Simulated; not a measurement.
# Br_S in Al2HgS4 (I-4), charge +1

Aim: the structure, spin and electronic states of Br_S in Al2HgS4 (I-4) with charge +1. The model is a cell of 56 host atoms with 1 S taken out and 1 Br put in.

Program: an electronic-structure code. Level of theory: plane-wave PAW DFT, PBEsol; relaxation and single points of a defect supercell at fixed charge in a uniform background. Results are calculated unless marked as measured.

### 1. Starting point

The cell holds 56 atoms: 16 Al, 8 Hg, 31 S and 1 Br. Its edges and angles: a = 12.839 Å, b = 12.839 Å, c = 12.839 Å, α = 129.2°, β = 129.2°, γ = 74.7°. It derives from Al2HgS4 (space group I-4). Nearest the centre at fractional (0.567, 0.296, 0.501): Br39 at 0.00 Å, Al36 at 2.26 Å, Al37 at 2.27 Å, Hg52 at 2.54 Å, S33 at 3.56 Å, S41 at 3.59 Å, S14 at 3.59 Å, S6 at 3.60 Å. The cell carries charge +1.

Known beforehand: the electronic dielectric constant, (6.12, 6.12, 5.71), and the static one, (10.48, 10.48, 9.47), computed on the host (DFPT, PBEsol).

The cell's shortest repeat is 11.0 Å.

### 2. Geometry, PBEsol

Each atom starts 0.03 Å or so off its site in a random direction. Forces are taken at the zone centre alone. The cell holds 1 electron fewer than the neutral one, with a uniform background that keeps it neutral on the whole.

The input, qp1.relax/input.yaml:

```yaml
crystal:
  lattice:
    - [-5.50830388, 5.50830388, 10.20565137]
    - [5.50830388, -5.50830388, 10.20565137]
    - [5.50830388, 5.50830388, -10.20565137]
  atoms:
    - { symbol: Al, position: [0.125, 0.375, 0.25] }
    - { symbol: Al, position: [0.25, 0.25, 0.0] }
    - { symbol: Hg, position: [0.0, 0.0, 0.0] }
    - { symbol: S, position: [0.06738923, 0.29578244, 0.00051795] }
    - { symbol: S, position: [0.29526449, 0.06687128, 0.49948205] }
    - { symbol: S, position: [0.20421756, 0.20473551, 0.27160679] }
    - { symbol: S, position: [0.43312872, 0.43261077, 0.22839321] }
    - { symbol: Al, position: [0.125, 0.375, 0.75] }
    - { symbol: Al, position: [0.25, 0.25, 0.5] }
    - { symbol: Hg, position: [0.0, 0.0, 0.5] }
    - { symbol: S, position: [0.06738923, 0.29578244, 0.50051795] }
    - { symbol: S, position: [0.29526449, 0.06687128, 0.99948205] }
    - { symbol: S, position: [0.20421756, 0.20473551, 0.77160679] }
    - { symbol: S, position: [0.43312872, 0.43261077, 0.72839321] }
    - { symbol: Al, position: [0.125, 0.875, 0.25] }
    - { symbol: Al, position: [0.25, 0.75, 0.0] }
    - { symbol: Hg, position: [0.0, 0.5, 0.0] }
    - { symbol: S, position: [0.06738923, 0.79578244, 0.00051795] }
    - { symbol: S, position: [0.29526449, 0.56687128, 0.49948205] }
    - { symbol: S, position: [0.20421756, 0.70473551, 0.27160679] }
    - { symbol: S, position: [0.43312872, 0.93261077, 0.22839321] }
    - { symbol: Al, position: [0.125, 0.875, 0.75] }
    - { symbol: Al, position: [0.25, 0.75, 0.5] }
    - { symbol: Hg, position: [0.0, 0.5, 0.5] }
    - { symbol: S, position: [0.06738923, 0.79578244, 0.50051795] }
    - { symbol: S, position: [0.29526449, 0.56687128, 0.99948205] }
    - { symbol: S, position: [0.20421756, 0.70473551, 0.77160679] }
    - { symbol: S, position: [0.43312872, 0.93261077, 0.72839321] }
    - { symbol: Al, position: [0.625, 0.375, 0.25] }
    - { symbol: Al, position: [0.75, 0.25, 0.0] }
    - { symbol: Hg, position: [0.5, 0.0, 0.0] }
    - { symbol: S, position: [0.56738923, 0.29578244, 0.00051795] }
    - { symbol: S, position: [0.79526449, 0.06687128, 0.49948205] }
    - { symbol: S, position: [0.70421756, 0.20473551, 0.27160679] }
    - { symbol: S, position: [0.93312872, 0.43261077, 0.22839321] }
    - { symbol: Al, position: [0.625, 0.375, 0.75] }
    - { symbol: Al, position: [0.75, 0.25, 0.5] }
    - { symbol: Hg, position: [0.5, 0.0, 0.5] }
    - { symbol: Br, position: [0.56738923, 0.29578244, 0.50051795] }
    - { symbol: S, position: [0.79526449, 0.06687128, 0.99948205] }
    - { symbol: S, position: [0.70421756, 0.20473551, 0.77160679] }
    - { symbol: S, position: [0.93312872, 0.43261077, 0.72839321] }
    - { symbol: Al, position: [0.625, 0.875, 0.25] }
    - { symbol: Al, position: [0.75, 0.75, 0.0] }
    - { symbol: Hg, position: [0.5, 0.5, 0.0] }
    - { symbol: S, position: [0.56738923, 0.79578244, 0.00051795] }
    - { symbol: S, position: [0.79526449, 0.56687128, 0.49948205] }
    - { symbol: S, position: [0.70421756, 0.70473551, 0.27160679] }
    - { symbol: S, position: [0.93312872, 0.93261077, 0.22839321] }
    - { symbol: Al, position: [0.625, 0.875, 0.75] }
    - { symbol: Al, position: [0.75, 0.75, 0.5] }
    - { symbol: Hg, position: [0.5, 0.5, 0.5] }
    - { symbol: S, position: [0.56738923, 0.79578244, 0.50051795] }
    - { symbol: S, position: [0.79526449, 0.56687128, 0.99948205] }
    - { symbol: S, position: [0.70421756, 0.70473551, 0.77160679] }
    - { symbol: S, position: [0.93312872, 0.93261077, 0.72839321] }
  host:
    repeats: [2, 2, 2]
    atoms:
      - { symbol: Al, position: [0.25, 0.75, 0.5] }
      - { symbol: Al, position: [0.5, 0.5, 0.0] }
      - { symbol: Hg, position: [0.0, 0.0, 0.0] }
      - { symbol: S, position: [0.13477846, 0.59156487, 0.00103589] }
      - { symbol: S, position: [0.59052898, 0.13374256, 0.99896411] }
      - { symbol: S, position: [0.40843513, 0.40947102, 0.54321358] }
      - { symbol: S, position: [0.86625744, 0.86522154, 0.45678642] }
total_charge: 1
basis:
  ecutwfc: 420
  xc_grid: 2
hamiltonian:
  xc: pbesol
kpoints:
  mp_grid: { grid: [1, 1, 1] }
scf:
  occupations: { method: fixed }
  max_iter: 60
output:
  forces: true
  charged_corrections:
    epsilon: [6.12, 6.12, 5.71]
    static_epsilon: [10.48, 10.48, 9.47]
    defect_position: [0.572681, 0.29873, 0.506774]
relax:
  f_tol: 0.02
  max_steps: 80
  random_displacement: { amplitude: 0.03, seed: 9630 }
checkpoint:
  write: "../qp1.relax.run"
  compress: false
  write_wavefunctions: true
  write_every: 100000
```

The run is started by

```
> dft run input.yaml --threads 4 --pin off --max-ram 6594MiB --backend cpu --events-out ev --progress --plain --runs-dir out
```

Numbers of over 12 decimals in the logs are rounded to 6 here.

The log of the run:

```text
[... repeated set-up lines and file paths are left out, and long positions are rounded to six places ...]
Engine: dft, x86_64-unknown-linux-gnu
Pseudopotentials: kind: paw
Pseudopotential: Al, paw, valence charge 3, recommended cutoff 420 eV (normal), Al.paw
Pseudopotential: Hg, paw, valence charge 20, recommended cutoff 420 eV (normal), Hg.paw
Pseudopotential: S, paw, valence charge 6, recommended cutoff 420 eV (normal), S.paw
Pseudopotential: Br, paw, valence charge 7, recommended cutoff 420 eV (normal), Br.paw
Functional definition: PBEsol
  exchange = pbesol_x
  correlation = pbesol_c
Crystal: 56 atoms, lattice volume = 1238.615 Å³
Basis set: ecut = 420 eV, 24211 PW (Γ), exchange–correlation on 180×180×180 points (8 copies of the dense FFT grid, shifted against one another)
Bands: 256, of which v1, the nominal top of the filled ones, is band 200 counted from 1 (199 counted from 0)
Symmetry: 1 space group operations
k-points: 1
Non-local potential: Al, projectors of the file, l = 0: 2, l = 1: 2, l = 2: 1
Non-local potential: Hg, projectors of the file, l = 0: 3, l = 1: 2, l = 2: 2, l = 3: 1
Non-local potential: S, projectors of the file, l = 0: 2, l = 1: 2, l = 2: 2
Non-local potential: Br, projectors of the file, l = 0: 2, l = 1: 2, l = 2: 2
PAW form: soft (Blöchl's): semilocal exchange-correlation on the pseudo side does not see the compensation charge
PAW frozen core: Al, regenerated for the run's functional, and the local potential with it (the file was generated under x = pbe(κ = 0.804, μ = 0.219515), c = pbe(β = 0.066725))
PAW frozen core: Hg, regenerated for the run's functional, and the local potential with it (the file was generated under x = pbe(κ = 0.804, μ = 0.219515), c = pbe(β = 0.066725))
PAW frozen core: S, regenerated for the run's functional, and the local potential with it (the file was generated under x = pbe(κ = 0.804, μ = 0.219515), c = pbe(β = 0.066725))
PAW frozen core: Br, regenerated for the run's functional, and the local potential with it (the file was generated under x = pbe(κ = 0.804, μ = 0.219515), c = pbe(β = 0.066725))
PAW one-centre angular grid: Al, 110 points (default); XC on 64 Gauss nodes
PAW one-centre angular grid: Hg, 590 points (default); XC on 64 Gauss nodes
PAW one-centre angular grid: S, 110 points (default); XC on 64 Gauss nodes
PAW one-centre angular grid: Br, 110 points (default); XC on 64 Gauss nodes
Initial density: superposition of atomic densities (neutral atoms scaled as one to the charged cell's electrons: chi_scale 0, normalization atom), corrected by the library's trained network
Initial wavefunctions: pseudopotential atomic-orbital guess
Functional: x = pbesol(κ = 0.804, μ = 0.123457), c = pbesol(β = 0.046)
SCF iter   1: F=—  HF=-147955.908957 eV  |F-HF|=—  |Δ(HF+E_count)|=         —  Δρ=5.93e-3  dr2=8.32e-1  ethr=1.77e-3  ⟨swp⟩=7.0  Hψ=818  notcnv=0  defer=54
preconditioner: auto → Resta (q_TF=auto, 2.260 Å⁻¹)  ε∞=4.6  [insulator: Δε(μ)=1.916 eV  Ē_g=10.141 eV  n_scr=250 (ndim 8)  ℏωp=19.3 eV  f_vac=0.001  ε∞_Penn≈4.6]
SCF iter   2: F=—  HF=-147955.676607 eV  |F-HF|=—  |Δ(HF+E_count)|=   2.32e-1  Δρ=1.50e-3  dr2=7.78e-2  ethr=2.08e-4  ⟨swp⟩=3.0  Hψ=407  notcnv=0  defer=54
SCF iter   3: F=—  HF=-147955.661839 eV  |F-HF|=—  |Δ(HF+E_count)|=   1.48e-2  Δρ=6.57e-4  dr2=8.48e-3  ethr=1.94e-5  ⟨swp⟩=3.0  Hψ=372  notcnv=0  defer=54
SCF iter   4: F=—  HF=-147955.662429 eV  |F-HF|=—  |Δ(HF+E_count)|=   5.90e-4  Δρ=1.43e-4  dr2=4.46e-4  ethr=2.12e-6  ⟨swp⟩=3.0  Hψ=426  notcnv=0  defer=54
SCF iter   5: F=—  HF=-147955.662417 eV  |F-HF|=—  |Δ(HF+E_count)|=   1.28e-5  Δρ=4.69e-5  dr2=3.48e-5  ethr=1.12e-7  ⟨swp⟩=2.0  Hψ=340  notcnv=0  defer=54
SCF iter   6: F=-147955.662429 eV  HF=-147955.662429 eV  |F-HF|=6.81e-7  |Δ(HF+E_count)|=   1.27e-5  Δρ=1.66e-5  dr2=3.51e-6  ethr=2.50e-9  ⟨swp⟩=4.0  Hψ=828  notcnv=0
SCF 1 converged in 6 iterations: F = -147955.662429 eV  dr2 = 3.51e-6
  greatest PAW one-centre occupation: 1.000 electrons in one spin orbital (limit 2), on the Hg atom at site 30 (counted from 0), in its partial waves of l = 0
relax step   1: F+E_penalty+E_count = -147955.66242859 eV  Δ(F+E_penalty+E_count) = +0.000e0 eV  max|allowed force component| = 2.322e0 eV/Å  Δτ_max = 0.0000 Å  (6 SCF iters, dr2 threshold 1.00e-5 eV, accepted)
[... the SCF cycles and remarks between the steps are left out from here to the last step ...]
relax step   2: F+E_penalty+E_count = -147956.78998071 eV  Δ(F+E_penalty+E_count) = -1.128e0 eV  max|allowed force component| = 8.217e-1 eV/Å  Δτ_max = 0.1948 Å  (5 SCF iters, dr2 threshold 1.00e-4 eV, accepted)
relax step   3: F+E_penalty+E_count = -147957.07650273 eV  Δ(F+E_penalty+E_count) = -2.865e-1 eV  max|allowed force component| = 2.061e-1 eV/Å  Δτ_max = 0.1979 Å  (5 SCF iters, dr2 threshold 4.22e-5 eV, accepted)
relax step   4: F+E_penalty+E_count = -147957.11862258 eV  Δ(F+E_penalty+E_count) = -4.212e-2 eV  max|allowed force component| = 6.437e-2 eV/Å  Δτ_max = 0.1541 Å  (6 SCF iters, dr2 threshold 2.67e-6 eV, accepted)
relax step   5: F+E_penalty+E_count = -147957.12476373 eV  Δ(F+E_penalty+E_count) = -6.141e-3 eV  max|allowed force component| = 4.551e-2 eV/Å  Δτ_max = 0.0445 Å  (6 SCF iters, accepted)
SCF iter   1: F=—  HF=-147957.127518 eV  |F-HF|=—  |Δ(HF+E_count)|=         —  Δρ=8.93e-4  dr2=5.86e-3  ethr=1.34e-5  ⟨swp⟩=5.0  Hψ=574  notcnv=0  defer=54
SCF iter   2: F=—  HF=-147957.126420 eV  |F-HF|=—  |Δ(HF+E_count)|=   1.10e-3  Δρ=4.57e-4  dr2=1.27e-3  ethr=1.47e-6  ⟨swp⟩=2.0  Hψ=377  notcnv=0  defer=54
SCF iter   3: F=—  HF=-147957.126232 eV  |F-HF|=—  |Δ(HF+E_count)|=   1.88e-4  Δρ=6.88e-5  dr2=4.87e-5  ethr=3.18e-7  ⟨swp⟩=2.0  Hψ=375  notcnv=0  defer=53
SCF iter   4: F=—  HF=-147957.127315 eV  |F-HF|=—  |Δ(HF+E_count)|=   1.08e-3  Δρ=1.40e-5  dr2=3.75e-6  ethr=1.22e-8  ⟨swp⟩=2.0  Hψ=340  notcnv=0  defer=52
SCF iter   5: F=—  HF=-147957.127316 eV  |F-HF|=—  |Δ(HF+E_count)|=   1.89e-7  Δρ=4.95e-6  dr2=4.39e-7  ethr=9.37e-10  ⟨swp⟩=2.0  Hψ=396  notcnv=0  defer=52
SCF iter   6: F=-147957.127316 eV  HF=-147957.127316 eV  |F-HF|=1.16e-10  |Δ(HF+E_count)|=   1.66e-7  Δρ=1.44e-6  dr2=4.10e-8  ethr=2.50e-11  ⟨swp⟩=4.0  Hψ=828  notcnv=0
SCF 6 converged in 6 iterations: F = -147957.127316 eV  dr2 = 4.10e-8
relax step   6: F+E_penalty+E_count = -147957.12731573 eV  Δ(F+E_penalty+E_count) = -2.552e-3 eV  max|allowed force component| = 1.874e-2 eV/Å  Δτ_max = 0.0411 Å  (6 SCF iters, accepted)
NSCF: frozen V_eff on 1 k-points
the band table was solved once a step of the walk had ended and its energy, with any forces and stress, was formed, with the checks that follow a solve (1195 applications of the Hamiltonian). They found nothing against the state; [...]
SCF converged after 6 iterations
Free energy (F): -147957.127316 eV
Harris-Foulkes:  -147957.127316 eV  (|F-HF|=1.16e-10)
Internal energy: -147957.127316 eV  (E = F + TS)
E sigma→0 (E₀):  -147957.127316 eV
Fermi energy:    5.001039 eV
--- Per-component energies (eV) ---
  E_band       = -4421.914498
  E_kinetic    = 8640.342931
  E_local      = -36889.355990  (includes V_loc(G=0)·N_el)
  E_nonlocal   = 1731.429203
  E_hartree    = 15606.548259
  E_xc         = -5612.792876
  E_vxc        = -5359.043010  (∫ρ·V_xc dr)
  E_paw        = -105988.795048  (= ΣΔE_a)
  E_vpaw       = -3758.382417  (= ΣTr[D̂ρ^β])
  E_aug_tail   = 0.007280  (compensation charges beyond the density's cutoff)
  E_ewald      = -25449.459210
  E_core_change = 4.948133  (= ΣΔE_core)
  E_smearing   = -0.000000  (= −TS)
  E_closure    = -0.000000  (closes the sum)
  E_deformation_potential = 12.102654  (in the stress; not in F)
  Σ components = -147957.127316   (vs F -147957.127316, Δ=0.00e0)
--- Forces (eV/Å), atoms counted from 1 ---
  atom   1  Al     0.00242625    -0.00003981     0.00545113
  atom   2  Al    -0.00661943    -0.00941433    -0.01259903
  [... 3 atoms left out ...]
  atom   6  S     -0.00066729    -0.00156903    -0.00302872
  [... 7 atoms left out ...]
  atom  14  S      0.00220614    -0.00060592    -0.00028223
  [... 6 atoms left out ...]
  atom  21  S      0.00457914     0.00370659    -0.00035100
  [... 11 atoms left out ...]
  atom  33  S     -0.00023257     0.00092087    -0.00632329
  [... 2 atoms left out ...]
  atom  36  Al     0.00235166     0.00183621    -0.00173531
  atom  37  Al     0.00299996    -0.00649739    -0.00206457
  [... 1 atom left out ...]
  atom  39  Br    -0.01161970     0.00288636    -0.00759191
  [... 1 atom left out ...]
  atom  41  S     -0.00435073     0.00141455     0.00190310
  atom  42  S      0.00641268    -0.00205235    -0.00190673
  [... 9 atoms left out ...]
  atom  52  Hg    -0.01873806    -0.00363762     0.00252747
  [... 4 atoms left out ...]
  max |Σ_I F_I| component: 2.91e-5 eV/Å
--- Charged-cell corrections in eV (Makov–Payne, q = +1.000 e, ε = [10.480, 10.480, 9.470]) ---
  F (periodic)     = -147957.127316  (uncorrected; the corrections below are reported, never added to it)
  E_corr1          = +0.189999  (monopole, q²α_M/2ε̄L, of the cell on which ε is isotropic)
  F Makov-Payne    = -147956.937317  (F + E_corr1; no measured alignment; for a localised charge, not one spread in a band: unchecked)
  no potential alignment in this run, which stands beside a crystal: run the host's input off dft write-host-input, and read the two finished runs by dft place-levels (neither reads a slab, a wire or a sheet, whose cell leaves a vacuum)
--- Band table (eV) ---
  k-point 0: bands = ["-108.8387", "-108.5267", "-108.5027", "-108.5001", [... 248 left out ...] "11.5392", "11.6172", "11.6355", "11.6930"]
--- Relaxed structure (6 steps of the walk, 6 accepted, 0 SCFs on fresh bases) ---
  F+E_penalty+E_count = -147957.12731573 eV   max|allowed force component| = 1.874e-2 eV/Å
  atoms:
    - { symbol: Al, position: [0.124874, 0.374668, 0.250665] }
    - { symbol: Al, position: [0.246911, 0.245124, -0.005551] }
    [... 3 atoms left out ...]
    - { symbol: S, position: [0.206145, 0.205665, 0.273970] }
    [... 7 atoms left out ...]
    - { symbol: S, position: [0.431800, 0.433407, 0.730244] }
    [... 6 atoms left out ...]
    - { symbol: S, position: [0.434355, 0.932810, 0.229593] }
    [... 11 atoms left out ...]
    - { symbol: S, position: [0.797690, 0.064181, 0.500579] }
    [... 2 atoms left out ...]
    - { symbol: Al, position: [0.627313, 0.378879, 0.769194] }
    - { symbol: Al, position: [0.766392, 0.241362, 0.496672] }
    [... 1 atom left out ...]
    - { symbol: Br, position: [0.570352, 0.301613, 0.503159] }
    [... 1 atom left out ...]
    - { symbol: S, position: [0.703516, 0.201536, 0.769614] }
    - { symbol: S, position: [0.934916, 0.432902, 0.729669] }
    [... 9 atoms left out ...]
    - { symbol: Hg, position: [0.482949, 0.543428, 0.489860] }
    [... 4 atoms left out ...]
```

Elapsed: 15 s, on 4 threads of AMD EPYC 9R45, shared host; peak memory 1.6 GiB; 54 s of CPU time.

Step by step:

| step | energy less that of the first step (eV) | largest force component (eV/Å) |
| --- | --- | --- |
| 1 | 0.0000 | 2.3216 |
| 2 | -1.1276 | 0.8217 |
| 3 | -1.4141 | 0.2061 |
| 4 | -1.4562 | 0.0644 |
| 5 | -1.4623 | 0.0455 |
| 6 | -1.4649 | 0.0187 |

The atoms that moved most (Å, from the sites as typed, ahead of the random displacement, the mean shift of all atoms taken out):

```
atom      dx      dy      dz  length
Hg52   0.277  -0.392   0.370   0.606
Al37  -0.157   0.117   0.111   0.225
Al36   0.114   0.094  -0.135   0.200
  S7  -0.101  -0.024   0.038   0.110
 S34  -0.075  -0.012   0.002   0.076
Hg31  -0.038  -0.031  -0.049   0.069
Br39   0.030  -0.004   0.061   0.068
Al29  -0.040   0.039   0.032   0.064
```

The largest force component ends at 0.0187 eV/Å, within the tolerance of 0.02 eV/Å. The energy fell by 1.46 eV, counted from the randomly displaced start.

Neighbours of Br39 at the end:

| atom | distance (Å) |
| --- | --- |
| Al37 | 2.469 |
| Al36 | 2.476 |
| Hg52 | 3.085 |
| S6 | 3.621 |
| S33 | 3.621 |
| S14 | 3.641 |
| S41 | 3.644 |
| S21 | 3.661 |

[end of part 1 of 2]

[Logs are printed without paths, hosts, clocks, repeated set-up lines and the standing remarks that a program may print on its own settings, such as how far it seeks lower states.]

[Hosts, paths, dates, database ids (printed as entryN), source tags and the programs' standing remarks are cut or masked in the printed files.]

[A defect's name tells the site on which it was built; relaxed atoms can leave that site.]

[For some hosts the program warned that the k-mesh of the response run may be too coarse for force constants and the static dielectric constant; such warnings are not shown here.]
